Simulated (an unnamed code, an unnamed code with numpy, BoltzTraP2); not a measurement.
# Carriers in NiWO4, part 2 of 2

How do electrons and holes move in NiWO4? Find the band edges, their curvature and the transport coefficients against doping.

unnamed code; DFT LDA+U, scalar-relativistic, plane waves, PAW.

So far, gap on the ground-state mesh (eV): step 2 (a first look on a coarse mesh) 2.75; step 3 (the cell as tabulated) 2.94; step 7 (effective masses) 2.94.

### Step 8. Boltzmann transport at constant relaxation time

The bands are interpolated by star functions and summed on a fine mesh. With rigid bands and one relaxation time τ, the Seebeck coefficient is free of τ and the conductivities scale with it.

This step: DFT LDA+U, scalar-relativistic, plane waves, PAW (unnamed code with numpy post-processing).

Numbers from this step:

```
hole density-of-states mass at 300 K     : 7.21 m_e, all valleys
electron density-of-states mass at 300 K : 5.97 m_e, all valleys; rough where light
gap used                                 : 2.921 eV
```

Rigid bands, constant relaxation time; rows that the mesh does not resolve are left out. Transport, by row, the first 40 of 48 rows:

```csv
T (K),"doping (cm^-3, + holes)",mu - E_VBM (eV),S x (uV/K),S y (uV/K),S z (uV/K),sigma/tau x (1/(Ω m s)),sigma/tau y (1/(Ω m s)),sigma/tau z (1/(Ω m s)),kappa_e/tau x (W/(m K s)),kappa_e/tau y (W/(m K s)),kappa_e/tau z (W/(m K s)),S² sigma/tau x (W/(m K² s)),S² sigma/tau y (W/(m K² s)),S² sigma/tau z (W/(m K² s)),"R_H, B along z (cm³/C)",Lorenz number (1e-8 V²/K²),conductivity mass (m_e),minority/majority carriers,mean S with tau ~ 1/DOS (uV/K)
300,-1.00e21,2.962,-169.4,-146.1,-168.1,1.01e19,4.79e18,9.12e18,5.58e13,2.03e13,4.64e13,2.89e11,1.02e11,2.58e11,-0.00401,1.7,3.52,8.30e-51,-106.1
300,-3.00e20,2.921,-254.3,-237.8,-259.8,3.28e18,1.62e18,2.89e18,1.84e13,6.90e12,1.47e13,2.12e11,9.14e10,1.95e11,-0.0163,1.71,3.26,1.40e-49,-181.2
300,-1.00e20,2.89,-341.7,-327.7,-350.4,1.13e18,5.60e17,9.75e17,6.31e12,2.39e12,4.94e12,1.32e11,6.01e10,1.20e11,-0.0515,1.71,3.18,1.40e-48,-266.2
300,-3.00e19,2.857,-442.6,-429.6,-452.7,3.42e17,1.70e17,2.94e17,1.91e12,7.29e11,1.49e12,6.71e10,3.14e10,6.02e10,-0.175,1.71,3.15,1.60e-47,-366.3
300,-1.00e19,2.829,-536.4,-523.7,-546.9,1.14e17,5.70e16,9.80e16,6.40e11,2.44e11,4.97e11,3.30e10,1.56e10,2.93e10,-0.526,1.71,3.14,1.50e-46,-459.8
300,-3.00e18,2.797,-639.9,-627.3,-650.5,3.44e16,1.71e16,2.94e16,1.92e11,7.33e10,1.49e11,1.41e10,6.73e9,1.24e10,-1.76,1.71,3.13,1.60e-45,-563.2
300,-1.00e18,2.769,-734.5,-721.9,-745.2,1.15e16,5.71e15,9.80e15,6.41e10,2.44e10,4.97e10,6.19e9,2.97e9,5.44e9,-5.27,1.71,3.13,1.50e-44,-657.8
300,-1.00e17,2.709,-932.9,-920.3,-943.6,1.15e15,5.71e14,9.80e14,6.41e9,2.44e9,4.97e9,9.98e8,4.83e8,8.73e8,-52.7,1.71,3.13,1.50e-42,-856.1
300,1.00e17,0.2194,970.5,978.1,979.7,9.10e14,4.33e14,6.28e14,3.80e9,1.92e9,2.13e9,8.57e8,4.14e8,6.03e8,75.9,1.33,4.29,1.50e-42,857.2
300,1.00e18,0.1599,772.1,779.7,781.3,9.10e15,4.33e15,6.28e15,3.80e10,1.92e10,2.13e10,5.42e9,2.63e9,3.83e9,7.59,1.33,4.29,1.50e-44,658.9
300,3.00e18,0.1315,677.4,685.1,686.7,2.73e16,1.30e16,1.88e16,1.14e11,5.77e10,6.40e10,1.25e10,6.09e9,8.88e9,2.53,1.33,4.29,1.60e-45,564.3
300,1.00e19,0.1003,573.9,581.5,583,9.08e16,4.32e16,6.27e16,3.79e11,1.92e11,2.13e11,2.99e10,1.46e10,2.13e10,0.759,1.33,4.3,1.50e-46,461
300,3.00e19,0.0717,479.7,487.4,488.5,2.71e17,1.29e17,1.88e17,1.13e12,5.73e11,6.36e11,6.25e10,3.07e10,4.48e10,0.253,1.32,4.31,1.60e-47,367.6
300,1.00e20,0.04,377.7,385.2,385.5,8.93e17,4.26e17,6.21e17,3.69e12,1.88e12,2.09e12,1.27e11,6.32e10,9.24e10,0.0759,1.32,4.36,1.40e-48,268.2
300,3.00e20,0.0101,287.1,294.4,292.6,2.59e18,1.24e18,1.83e18,1.05e13,5.41e12,6.05e12,2.13e11,1.08e11,1.56e11,0.0253,1.3,4.48,1.50e-49,184.8
300,1.00e21,-0.0258,193,200,193.2,7.85e18,3.82e18,5.68e18,3.13e13,1.64e13,1.84e13,2.92e11,1.53e11,2.12e11,0.00753,1.27,4.88,1.10e-50,111.5
600,-1.00e21,2.917,-229.9,-194.8,-225.4,8.55e18,3.30e18,7.46e18,6.45e13,1.78e13,5.27e13,4.52e11,1.25e11,3.79e11,-0.00147,1.17,4.38,6.80e-25,-207.9
600,-3.00e20,2.848,-331,-297.9,-327.7,2.65e18,1.07e18,2.32e18,1.99e13,5.56e12,1.61e13,2.91e11,9.46e10,2.49e11,-0.00764,1.15,4.2,8.60e-24,-298.9
600,-1.00e20,2.788,-424.7,-392.2,-421.8,8.94e17,3.64e17,7.81e17,6.70e12,1.88e12,5.40e12,1.61e11,5.59e10,1.39e11,-0.0252,1.14,4.15,8.10e-23,-389.6
600,-3.00e19,2.726,-528.1,-495.8,-525.3,2.69e17,1.10e17,2.35e17,2.02e12,5.66e11,1.62e12,7.51e10,2.70e10,6.49e10,-0.0868,1.14,4.13,9.10e-22,-491.9
600,-1.00e19,2.668,-622.6,-590.4,-620,8.99e16,3.67e16,7.84e16,6.73e11,1.89e11,5.42e11,3.48e10,1.28e10,3.01e10,-0.263,1.14,4.12,8.20e-21,-586.2
600,-3.00e18,2.606,-726.4,-694.2,-723.7,2.70e16,1.10e16,2.35e16,2.02e11,5.67e10,1.63e11,1.42e10,5.31e9,1.23e10,-0.878,1.14,4.12,9.20e-20,-689.8
600,-1.00e18,2.549,-821,-788.8,-818.4,8.99e15,3.68e15,7.85e15,6.74e10,1.89e10,5.42e10,6.06e9,2.29e9,5.25e9,-2.64,1.14,4.12,8.30e-19,-784.4
600,-1.00e17,2.43,-1019,-987.2,-1017,8.99e14,3.68e14,7.85e14,6.74e9,1.89e9,5.42e9,9.35e8,3.58e8,8.11e8,-26.4,1.14,4.12,8.30e-17,-982.8
600,1.00e17,0.5156,1041,1053,1032,5.59e14,2.87e14,3.81e14,3.09e9,1.85e9,1.68e9,6.06e8,3.18e8,4.05e8,67.9,0.899,6.89,8.30e-17,990.9
600,1.00e18,0.3966,842.8,854.5,833.4,5.59e15,2.87e15,3.80e15,3.09e10,1.85e10,1.68e10,3.97e9,2.10e9,2.64e9,6.79,0.899,6.89,8.30e-19,792.5
600,3.00e18,0.3398,748.1,759.9,738.7,1.68e16,8.61e15,1.14e16,9.28e10,5.54e10,5.03e10,9.38e9,4.97e9,6.23e9,2.26,0.899,6.9,9.20e-20,697.9
600,1.00e19,0.2775,644.4,656.1,635,5.58e16,2.87e16,3.80e16,3.09e11,1.85e11,1.68e11,2.32e10,1.24e10,1.53e10,0.679,0.9,6.9,8.30e-21,594.2
600,3.00e19,0.2206,549.7,561.5,540.3,1.67e17,8.60e16,1.14e17,9.27e11,5.54e11,5.03e11,5.05e10,2.71e10,3.33e10,0.226,0.9,6.91,9.20e-22,499.8
600,1.00e20,0.1579,446.1,457.9,436.5,5.55e17,2.86e17,3.78e17,3.08e12,1.84e12,1.67e12,1.10e11,5.99e10,7.20e10,0.0675,0.903,6.94,8.20e-23,397
600,3.00e20,0.1,351.7,363.6,341.6,1.64e18,8.48e17,1.12e18,9.20e12,5.51e12,5.01e12,2.03e11,1.12e11,1.31e11,0.0222,0.91,7.03,8.90e-24,304.9
600,1.00e21,0.034,248.7,261,237.3,5.24e18,2.73e18,3.55e18,3.02e13,1.81e13,1.66e13,3.24e11,1.86e11,2.00e11,0.00633,0.938,7.34,7.40e-25,209.5
900,-1.00e21,2.861,-256.2,-221.4,-250.4,7.58e18,2.52e18,6.46e18,7.34e13,1.94e13,5.83e13,4.97e11,1.23e11,4.05e11,5.51e-4,1.01,5.11,4.00e-16,-250.5
900,-3.00e20,2.76,-360,-325.8,-354.5,2.33e18,8.00e17,1.99e18,2.20e13,5.82e12,1.75e13,3.01e11,8.49e10,2.50e11,-4.38e-4,0.985,4.96,4.90e-15,-349.8
900,-1.00e20,2.673,-454.6,-420.6,-449.3,7.81e17,2.71e17,6.68e17,7.35e12,1.94e12,5.83e12,1.61e11,4.79e10,1.35e11,-0.00325,0.977,4.92,4.50e-14,-443
900,-3.00e19,2.579,-558.3,-524.4,-553.1,2.35e17,8.18e16,2.01e17,2.21e12,5.82e11,1.75e12,7.32e10,2.25e10,6.15e10,-0.0131,0.974,4.9,5.00e-13,-546.2
900,-1.00e19,2.494,-653,-619.1,-647.8,7.83e16,2.73e16,6.71e16,7.36e11,1.94e11,5.83e11,3.34e10,1.05e10,2.81e10,-0.0412,0.973,4.9,4.60e-12,-640.8
900,-3.00e18,2.4,-756.7,-722.8,-751.5,2.35e16,8.20e15,2.01e16,2.21e11,5.83e10,1.75e11,1.35e10,4.28e9,1.14e10,-0.139,0.973,4.89,5.10e-11,-744.5
900,-1.00e18,2.315,-851.4,-817.5,-846.2,7.83e15,2.73e15,6.71e15,7.36e10,1.94e10,5.83e10,5.68e9,1.83e9,4.80e9,-0.42,0.973,4.89,4.60e-10,-839.1
900,-1.00e17,2.136,-1050,-1016,-1045,7.83e14,2.73e14,6.71e14,7.36e9,1.94e9,5.83e9,8.63e8,2.82e8,7.32e8,-4.21,0.973,4.89,4.60e-8,-1038
```

Mean of the diagonal. Table of Seebeck coefficient by p-type doping:

```csv
p-type doping (cm^-3),300 K (μV/K),600 K (μV/K),900 K (μV/K)
1.0e17,976,1042,1074
1.0e18,778,844,876
3.0e18,683,749,781
1.0e19,580,645,678
3.0e19,485,550,583
1.0e20,383,447,479
3.0e20,291,352,384
1.0e21,195,249,281
```

The density of states has structure finer than the step of the table below, so its rows give means over 0.2 eV, whole bins alone (the curve runs from -1.5 to 4.42 eV). Peaks (eV: height): -0.92: 12.0, -0.72: 13.5, -0.54: 13.0, -0.30: 15.1, -0.14: 15.8, 3.82: 13.2, 4.14: 14.4.

Table of density of states by energy, zero at the valence-band maximum; means over each step:

```csv
energy (eV),density of states (states/eV/cell)
-1.4,9.33
-1.2,8.63
-1.0,10.7
-0.8,10.9
-0.6,9.66
-0.4,9.97
-0.2,11.3
0.0,3.34
0.2,0
0.4,0
0.6,0
0.8,0
1.0,0
1.2,0
1.4,0
1.6,0
1.8,0
2.0,0
2.2,0
2.4,0
2.6,0
2.8,0
3.0,5.28
3.2,4.06
3.4,7.33
3.6,4.33
3.8,10.2
4.0,9.45
4.2,9.11
```

Settings: bands on 10×8×8 points, 1216 star functions (5 a point), sums on 50×42×48; no shift of the gap.

### Step 9. The same bands in BoltzTraP2

A public code on the same bands checks the own sums.

This step: DFT LDA+U, scalar-relativistic, plane waves, PAW; rigid bands, constant relaxation time (BoltzTraP2 26.3.1).

Started as:

```
$ btp2 -vv -n 4 interpolate -m 3 -e -0.12 -E 0.12 boltztrap.boltztrap
$ btp2 -vv -n 4 integrate interpolation.bt2 300:801:250
```

The job ended after 14 s (4 threads of Intel Xeon at 2.50GHz (Skylake/Cascade Lake), shared host; peak memory 2.8 GiB; 14 s of CPU time).

Resolved: 1.6 or more steps of the interpolation mesh to the thermal or Fermi wavevector, and some 400 points in the thermal shell; interpolated between the rows of .condtens and .halltens to the stated doping. Transport, by row:

```csv
T (K),"doping (cm^-3, + holes)",mu - E_VBM (eV),S x (uV/K),S y (uV/K),S z (uV/K),sigma/tau x (1/(Ω m s)),sigma/tau y (1/(Ω m s)),sigma/tau z (1/(Ω m s)),kappa_e/tau x (W/(m K s)),kappa_e/tau y (W/(m K s)),kappa_e/tau z (W/(m K s)),"R_H xyz, B along z (cm³/C)",resolved by the mesh
300,-1.00e21,2.962,-168.3,-145.1,-168.1,1.02e19,4.82e18,9.16e18,5.58e13,2.04e13,4.57e13,-0.00378,no
300,-3.00e20,2.921,-253.8,-236.2,-261.2,3.31e18,1.64e18,2.90e18,1.83e13,6.99e12,1.43e13,-0.0157,yes
300,-1.00e20,2.89,-341.8,-325.8,-352.7,1.14e18,5.71e17,9.76e17,6.27e12,2.44e12,4.81e12,-0.0492,yes
300,-3.00e19,2.857,-443,-427.3,-455.2,3.46e17,1.74e17,2.93e17,1.90e12,7.47e11,1.45e12,-0.167,yes
300,-1.00e19,2.829,-536.9,-521.3,-549.6,1.16e17,5.83e16,9.78e16,6.33e11,2.51e11,4.82e11,-0.501,yes
300,-1.00e18,2.769,-734.9,-719.4,-747.8,1.16e16,5.85e15,9.78e15,6.32e10,2.51e10,4.81e10,-5.02,yes
300,1.00e18,0.1601,764.6,779.5,782.2,9.46e15,4.28e15,6.26e15,4.18e10,1.94e10,2.09e10,7.72,yes
300,1.00e19,0.1005,566.6,581.4,583.9,9.43e16,4.28e16,6.25e16,4.18e11,1.95e11,2.09e11,0.771,yes
300,3.00e19,0.0719,472.6,487.3,489.4,2.82e17,1.28e17,1.87e17,1.24e12,5.81e11,6.26e11,0.257,yes
300,1.00e20,0.0402,371.3,385.3,386.3,9.23e17,4.22e17,6.20e17,4.03e12,1.90e12,2.06e12,0.0768,yes
300,3.00e20,0.0102,282.4,294.9,293.1,2.65e18,1.23e18,1.83e18,1.13e13,5.45e12,5.98e12,0.0254,yes
300,1.00e21,-0.0258,190.6,200.8,192.9,7.95e18,3.78e18,5.70e18,3.24e13,1.64e13,1.83e13,0.00748,yes
550,-1.00e21,2.925,-223.2,-188.6,-219.2,8.77e18,3.49e18,7.67e18,6.33e13,1.80e13,5.16e13,-0.00152,yes
550,-3.00e20,2.861,-323.2,-290.8,-321,2.74e18,1.14e18,2.39e18,1.97e13,5.70e12,1.58e13,-0.00803,yes
550,-1.00e20,2.807,-416.6,-384.8,-415,9.24e17,3.89e17,8.06e17,6.64e12,1.93e12,5.30e12,-0.0266,yes
550,-3.00e19,2.749,-519.8,-488.3,-518.5,2.78e17,1.18e17,2.43e17,2.00e12,5.84e11,1.59e12,-0.0915,yes
550,-1.00e19,2.696,-614.3,-582.9,-613.1,9.29e16,3.94e16,8.09e16,6.67e11,1.95e11,5.31e11,-0.277,yes
550,-1.00e18,2.587,-812.6,-781.2,-811.4,9.30e15,3.94e15,8.10e15,6.65e10,1.95e10,5.29e10,-2.78,yes
550,1.00e18,0.3559,833.7,847.3,827.4,6.02e15,3.01e15,4.09e15,3.19e10,1.81e10,1.62e10,7.06,yes
550,1.00e19,0.2468,635.4,649,629.1,6.02e16,3.00e16,4.09e16,3.21e11,1.83e11,1.64e11,0.705,yes
550,3.00e19,0.1946,540.8,554.4,534.4,1.80e17,9.00e16,1.22e17,9.63e11,5.49e11,4.93e11,0.235,yes
550,1.00e20,0.1371,437.3,450.9,430.6,5.98e17,2.99e17,4.06e17,3.20e12,1.83e12,1.64e12,0.0701,yes
550,3.00e20,0.0839,343.2,356.8,335.9,1.76e18,8.86e17,1.20e18,9.49e12,5.44e12,4.90e12,0.023,yes
550,1.00e21,0.023,241.1,254.6,231.5,5.59e18,2.84e18,3.81e18,3.07e13,1.78e13,1.61e13,0.00658,yes
800,-1.00e21,2.88,-248.8,-213.1,-243.5,7.87e18,2.73e18,6.74e18,7.09e13,1.88e13,5.66e13,3.58e-4,yes
800,-3.00e20,2.79,-352,-317.2,-347.3,2.42e18,8.74e17,2.08e18,2.14e13,5.68e12,1.70e13,-0.00132,yes
800,-1.00e20,2.712,-446.5,-412,-442,8.14e17,2.97e17,7.00e17,7.15e12,1.90e12,5.67e12,-0.00612,yes
800,-3.00e19,2.629,-550.2,-515.7,-545.7,2.45e17,8.96e16,2.11e17,2.15e12,5.71e11,1.70e12,-0.0229,yes
800,-1.00e19,2.553,-644.8,-610.4,-640.4,8.17e16,2.99e16,7.02e16,7.15e11,1.90e11,5.67e11,-0.0709,yes
800,-1.00e18,2.394,-843.2,-808.8,-838.7,8.17e15,3.00e15,7.03e15,7.14e10,1.89e10,5.65e10,-0.719,yes
800,1.00e18,0.5624,864.8,878.8,854.9,4.61e15,2.44e15,3.01e15,3.31e10,1.97e10,2.01e10,5.39,yes
800,1.00e19,0.4036,666.5,680.5,656.6,4.61e16,2.44e16,3.01e16,3.34e11,1.99e11,2.05e11,0.538,yes
800,3.00e19,0.3278,571.9,585.9,562,1.38e17,7.33e16,9.03e16,1.00e12,5.97e11,6.16e11,0.179,yes
800,1.00e20,0.2444,468.1,482.2,458.2,4.59e17,2.44e17,3.00e17,3.35e12,1.99e12,2.06e12,0.0533,yes
800,3.00e20,0.1676,373.6,387.6,363.4,1.36e18,7.25e17,8.89e17,1.00e13,5.97e12,6.19e12,0.0174,yes
800,1.00e21,0.0807,270.1,284.2,259.2,4.39e18,2.36e18,2.85e18,3.33e13,1.99e13,2.09e13,0.00481,yes
```

Where its mesh resolves the carriers it lies within 3 µV/K of the own sums, in the mean over directions.

### Step 10. Results

| Property | Result |
| --- | --- |
| gap | 2.921 eV, indirect |
| valence-band maximum | Z |
| conduction-band minimum | k = (0.48, -0.5, 0.24) |
| electron masses (mₑ) | 1.44, 3.16, 3.18 |
| electron valleys | 2 |
| hole masses (mₑ) | 1.27, 3.31, 3.94 |
| Seebeck coefficient at 300 K, n-type 1e19 cm⁻³ (x, y, z) | -536, -524, -547 µV/K |
| Seebeck coefficient at 300 K, p-type 1e19 cm⁻³ (x, y, z) | 574, 582, 583 µV/K |

NiWO4 has an indirect gap of 2.92 eV at this level, from Z to k = (0.48, -0.5, 0.24), with conductivity masses of 2.3 mₑ (from the curvature) for electrons and 2.2 mₑ for holes. The thermal electron mass at 300 K is 3.1 mₑ, far from the curvature value, so the band is not a simple parabola over kT or further valleys take part. The conduction valley is anisotropic: its heaviest mass is 2.2 times its lightest. A second conduction valley lies only 0.014 eV higher, about kT at 300 K or less and within the error of the functional, so it shares the electrons and the place of the minimum is not settled. At 1e20 cm⁻³ and 300 K the power factor over τ is about equal for electrons and holes. BoltzTraP2 and the finer own interpolation differ by 1 µV/K in the median over 11 shared points, 2 at most. Between 1e17 and 1e18 cm⁻³ the Seebeck coefficient of holes falls by 198 µV/K, the (k/e) ln 10 = 198 µV/K a decade of a non-degenerate gas. At 300 K and 1e18 cm⁻³ the holes give a Lorenz number of 1.33e-8 V²/K², against 1.86e-8 for one parabolic band: bands that are flat along one direction or narrow against kT pull it down (1.49e-8 in two dimensions). Holes this heavy tend to trap themselves as small polarons, for which band transport fails. Semilocal functionals usually give gaps that are too small, and light masses that are too light along with them. Spin–orbit coupling is left out, which can shift and split bands of the heavier elements. The magnetic state is the one reached from the typed moments and may not be the lowest. The cell is held at the given size, where this functional leaves a pressure of -4.8 GPa; gaps, masses and elastic constants belong to that cell. Heavy hole masses rest on level differences of a few meV, which the changing plane-wave count disturbs at this cutoff; they can be off by a quarter.

[Launcher and loader lines and one remark on files are left out of these logs.]

[Logs are printed without paths, hosts, clocks, repeated set-up lines and the standing remarks that a program may print on its own settings, such as how far it seeks lower states.]

[Hosts, paths, dates, database ids (printed as entryN), source tags and the programs' standing remarks are cut or masked in the printed files.]
